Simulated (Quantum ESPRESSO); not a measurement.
# SiC (Moissanite 3C): converging a phonon run

Wanted: convergence of the phonon frequencies of SiC (Moissanite 3C).

Main program and level: Quantum ESPRESSO 7.5; DFT LDA, scalar-relativistic, plane waves, PseudoDojo norm-conserving pseudopotentials.

The experiments to compare with:

For SiC, 3C polytype (zincblende) (single crystals from silicon oxide and carbon black reaction at 2800 K, annealed in air), “On melting of silicon carbide under pressure” (2012, arxiv:1210.3244) quotes earlier work: lattice constant a (a of cubic 3C-SiC starting crystals) 4.357 Å [Starting-material characterisation; no method, uncertainty or temperature given].

“Infrared properties of SiC particles” (1999, arxiv:astro-ph/9903031) quotes from earlier work for SiC, 3C (beta, cubic zinc blende) (literature average; scatter up to 0.2): ε∞ (high-frequency dielectric constant) 6.49 [average of published experimental values; polytype label garbled in the row, 3C inferred …].

For SiC, beta-SiC (3C, zinc blende) (near-stoichiometric polycrystalline SiC fibers (Hi-S, SA, Sylramic; C/Si below 1.1), cross sections, 300 K), “Non-Destructive Mechanical Characterization of Sic Fibers by Raman Spectroscopy” (2007, arxiv:cond-mat/0701342) gives, by micro-Raman backscattering, 514.5 nm: Raman mode (TO at Gamma (degenerate TO1/TO2), approximate peak position) about 796 cm⁻¹ [polymer-derived SiC fibers with excess carbon and stacking disorder; satellite line near …].

For SiC, 3C (zinc blende) (high-purity CVD 3C-SiC wafer, 292 K), “Optical properties of silicon carbide for astrophysical applications I. New laboratory infrared reflectance spectra and optical constants” (2008, arxiv:0803.1210) gives, by FTIR reflectance, classical dispersion analysis: infrared mode (TO at Gamma) about 797.5 cm⁻¹ [TO position from reflectance band and dispersion fit; imperfect surface polish].

### 1. Set-up

The structure is cubic, space group F-43m (No. 216). The conventional cell has a = 4.358 Å, b = 4.358 Å, c = 4.358 Å, α = 90.00°, β = 90.00°, γ = 90.00°. Nearest to Si lie 4 C at 1.89 Å. Nearest to C lie 4 Si at 1.89 Å. Farther neighbours are not listed.

Coordinates:

```cif
data_structure
_symmetry_space_group_name_H-M 'F-43m'
_symmetry_Int_Tables_number 216
_cell_length_a 4.3580
_cell_length_b 4.3580
_cell_length_c 4.3580
_cell_angle_alpha 90.000
_cell_angle_beta 90.000
_cell_angle_gamma 90.000
_cell_volume 82.77
loop_
_atom_site_label
_atom_site_type_symbol
_atom_site_symmetry_multiplicity
_atom_site_Wyckoff_symbol
_atom_site_fract_x
_atom_site_fract_y
_atom_site_fract_z
_atom_site_occupancy
Si1 Si 4 a 0.00000 0.00000 0.00000 1
C1 C 4 d 0.25000 0.25000 0.75000 1
```

### 2. A first look

A cheap run with smearing and empty bands tells whether the crystal has a gap, which decides between fixed occupations and smearing later on.

File probe.in:

```
&control
   calculation = 'scf'
   prefix = 'x'
   outdir = './tmp'
   pseudo_dir = './pseudo'
   tprnfor = .true.
   tstress = .true.
   verbosity = 'high'
/
&system
   ibrav = 0
   nat = 2
   ntyp = 2
   ecutwfc = 90.0
   occupations = 'smearing'
   smearing = 'gaussian'
   degauss = 0.01
/
&electrons
   conv_thr = 1.0d-07
   mixing_beta = 0.7
   electron_maxstep = 100
/
ATOMIC_SPECIES
 Si     28.0850  Si.upf
 C      12.0110  C.upf
CELL_PARAMETERS angstrom
    -2.179000000    0.000000000    2.179000000
     0.000000000    2.179000000    2.179000000
    -2.179000000    2.179000000    0.000000000
ATOMIC_POSITIONS crystal
 Si     0.000000000   0.000000000   0.000000000
 C      0.250000000   0.250000000   0.250000000
K_POINTS automatic
 8 8 8 0 0 0
```

On the command line:

```
$ OMP_NUM_THREADS=1 mpirun -n 4 pw.x -nk 4 -in probe.in > probe.out
```

Then come: relaxing the cell and atoms; self-consistent run for the response; zone-centre response; modes with the sum rule; modes along a direction of q (1 0 0); self-consistent run for the response, k mesh 4×4×4; linear response at Γ, k mesh 4×4×4; ground state, k mesh 6×6×6; linear response at Γ, k mesh 6×6×6; ground state, k mesh 8×8×8; linear response at Γ, k mesh 8×8×8; ground state, k mesh 10×10×10; linear response at Γ, k mesh 10×10×10; linear response at Γ, k mesh 12×12×12; ground state, k mesh 14×14×14; linear response at Γ, k mesh 14×14×14; self-consistent run for the response, k mesh 16×16×16; zone-centre response, k mesh 16×16×16; the series together: k divisions. Settings of the main run: cutoff 90 Ry, 12×12×12 k-mesh, fixed occupations, response threshold 1.00e-18, field response on, q point (0, 0, 0).

Before running: what should come out for the highest optical zone-centre mode?

The step to the tightest k divisions moves no mode (acoustic ones at Γ apart) by more than 0.05 cm⁻¹, and from k divisions 6 on these modes hold within 1 cm⁻¹ of the tightest run. At the LDA level the optical modes of SiC (Moissanite 3C) at the zone centre (no LO-TO term) lie at 798 cm⁻¹. Along the directions run, the highest mode that the macroscopic field moves lies at 974 cm⁻¹.

* volume per atom: 10.1 Å³
* gap on the k-mesh: 1.31 eV
* highest optical zone-centre mode (no LO-TO term): 798.1 cm⁻¹
* highest mode moved by the LO-TO term: 973.9 cm⁻¹
* mean high-frequency dielectric constant: 6.88
* largest Born charge in size (third of the trace): 2.72 e
* mean static dielectric constant: 10.2
* imaginary optical modes at the zone centre (no q mesh in this session): none
* shift between the two tightest values of k divisions: 0 cm⁻¹

Lattice motion raises the mean dielectric constant from 6.879 to 10.24. The Lyddane-Sachs-Teller relation holds: (ωLO/ωTO)² is 1.49 and ε₀/ε∞ is 1.49. These are harmonic frequencies at zero temperature: anharmonic shifts and linewidths and thermal expansion are left out.

Comparison with the measured values:

| quantity | measured | LDA PseudoDojo norm-conserving, Quantum ESPRESSO |
| --- | --- | --- |
| lattice constant a (Å) | 4.357 | 4.326 (-0.7 %) |
| ε∞ (mean of the tensor) | 6.49 | 6.88 (+6.0 %) |
| Raman mode, TO at Gamma (degenerate … (cm⁻¹) | 796 | 798 (+0.3 %) |
| infrared mode, TO at Gamma (cm⁻¹) | 797.5 | 798 (+0.1 %) |

Measured values from arxiv:1210.3244 (2012), arxiv:astro-ph/9903031 (1999), arxiv:cond-mat/0701342 (2007) and arxiv:0803.1210 (2008).

How well it matches: The lattice constant a is off by -0.7 %: fair agreement. The ε∞ is off by +6.0 %: good agreement. The Raman mode is off by +0.3 %: good agreement. The infrared mode is off by +0.1 %: good agreement. The grades are ours: good and fair within 0.7 and 1.5 % for the lattice constant a, 7 and 18 % for the ε∞, 3 and 7 % for the Raman mode and 3 and 7 % for the infrared mode. For lattice constants, Raman mode and infrared mode the calculation has a static lattice, without zero-point motion or thermal expansion (measured at up to 300 K).

Wall times in the study that this comes from, which may hold more runs than are used here (LDA, SiC, 2 atoms), on shared hosts:

| program | run | k-mesh | cutoff | hardware | runs | wall time |
| --- | --- | --- | --- | --- | --- | --- |
| Quantum ESPRESSO's pw.x | SCF | 4×4×4 to 16×16×16 | 90 Ry | 4 MPI ranks of Arm Neoverse V2 | 8 | 1.6 to 14 s each |
| Quantum ESPRESSO's pw.x | cell relaxation | 10×10×10 | 108 Ry | 4 MPI ranks of Arm Neoverse V2 | 1 | 22 s |
| Quantum ESPRESSO's ph.x | phonons by linear response | 12×12×12 to 16×16×16 | 90 Ry | 4 MPI ranks of Arm Neoverse V2 | 4 | 57 s to 1.9 min each |
| Quantum ESPRESSO's dynmat.x | zone-centre modes, IR and Raman | 12×12×12 | 90 Ry | 1 thread of Arm Neoverse V2 | 2 | 0.47 s each |
| Quantum ESPRESSO's ph.x | phonons by linear response (altered settings) | 4×4×4 to 10×10×10 | 90 Ry | 4 MPI ranks of Arm Neoverse V2 | 4 | 8.3 to 40 s each |

Each time is that of one step. Some steps read the files of earlier runs, which need not all be listed here.

[Host names and launcher messages were left out of these logs when they were recorded.]

[Logs are printed without paths, hosts, clocks, repeated set-up lines and the standing remarks that a program may print on its own settings, such as how far it seeks lower states.]

[Hosts, paths, dates, database ids (printed as entryN), source tags and the programs' standing remarks are cut or masked in the printed files.]
